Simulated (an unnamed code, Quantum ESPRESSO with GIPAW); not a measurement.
# From a shielding tensor to span, skew and asymmetry: 13C in K2CO3

A GIPAW calculation (PBE, plane-wave PAW, Quantum ESPRESSO with GIPAW in a patched development version; no macroscopic shape term) gives this shielding tensor, in ppm and Cartesian axes, for one C site of K2CO3 (atom 11; CO3; site symmetry 2):

```
    -10.74        0.00       15.60
      0.00      -27.87        0.00
     15.33        0.00       38.98
```

The cell is the C2/c form of a database entry, static and at 0 K.

Reference lines, from the same functional and files: 13C: δ = (172.7 − σ) / 1.041, zero at TMS, fitted to 5 measured values, from C, C3H4O4 and SiC, with a scatter of 1.3 ppm r.m.s., with σ taken with the shape term of a sphere (7.9 ppm here). Kinds of site that fitted badly were split off after the misses were seen, so the scatter is that of the points kept.

**Task.** Find the isotropic shielding, the principal values, span and skew, and the reduced anisotropy and asymmetry, and turn them into shifts.

1. The isotropic value is a third of the trace: (-10.74 − 27.87 + 38.98) / 3 = 0.1 ppm.

2. Line positions depend to first order on the symmetric part alone, (σ + σᵀ)/2. The antisymmetric part, at most 0.1 ppm here, drops out. Less the isotropic value, the symmetric part is

```
    -10.86        0.00       15.46
      0.00      -27.99        0.00
     15.46        0.00       38.86
```

3. For this traceless matrix D, let p = tr(D²)/6 = 481.6 and q = det(D)/2 = 9256. With φ = arccos(q / p^(3/2)) / 3 = 9.63°, the eigenvalues are 2√p cos(φ + 120°·m): 43.3, -15.3 and -28.0. So σ11 = -27.9, σ22 = -15.2 and σ33 = 43.4 ppm.

4. Span Ω = σ33 − σ11 = 71.3 ppm. Skew κ = 3(σ_iso − σ22)/Ω = 0.64.

5. In the Haeberlen order, zz is the value farthest from σ_iso (43.4), yy the nearest (-15.2). The reduced anisotropy is σ_zz − σ_iso = 43.3 ppm and η = (σ_yy − σ_xx)/(σ_zz − σ_iso) = 0.29.

6. On the shift scale δ = (172.7 − σ − 7.9) / 1.041: δ_iso = 158.2 ppm, δ11 = 185.1, δ22 = 172.8, δ33 = 116.6 ppm. From the shielding alone, a static powder pattern of a rigid site has its edges at δ11 and δ33 and its peak at δ22. The line's scatter, 1.3 ppm, is the least error to expect on δ_iso. The slope was fitted to isotropic values, so its use on principal values is an assumption. The sphere's term is a rough estimate taken as isotropic; its anisotropy can move the principal values by a few ppm, most in hexagonal and trigonal cells, where this build's susceptibility is unreliable.

Measured cost of this study's runs, whether or not they are used above (PBE, K2CO3, 12 atoms, k-mesh 3×3×2, cutoff 55 Ry), all on 4 MPI ranks of Arm Neoverse V2, shared host:

| program | run | wall time |
| --- | --- | --- |
| Quantum ESPRESSO's pw.x | SCF | 75 s |
| Quantum ESPRESSO's gipaw.x | NMR shieldings | 11 min |

Each time is that of one step. Some steps read the files of earlier runs, which need not all be listed here.

[Banner, clock, file and message-heading lines were taken out of the pw.x and gipaw.x logs.]

[Logs are printed without paths, hosts, clocks, repeated set-up lines and the standing remarks that a program may print on its own settings, such as how far it seeks lower states.]

[Hosts, paths, dates, database ids (printed as entryN), source tags and the programs' standing remarks are cut or masked in the printed files.]

[This study's Quantum ESPRESSO runs used a patched development version (8.0dev).]
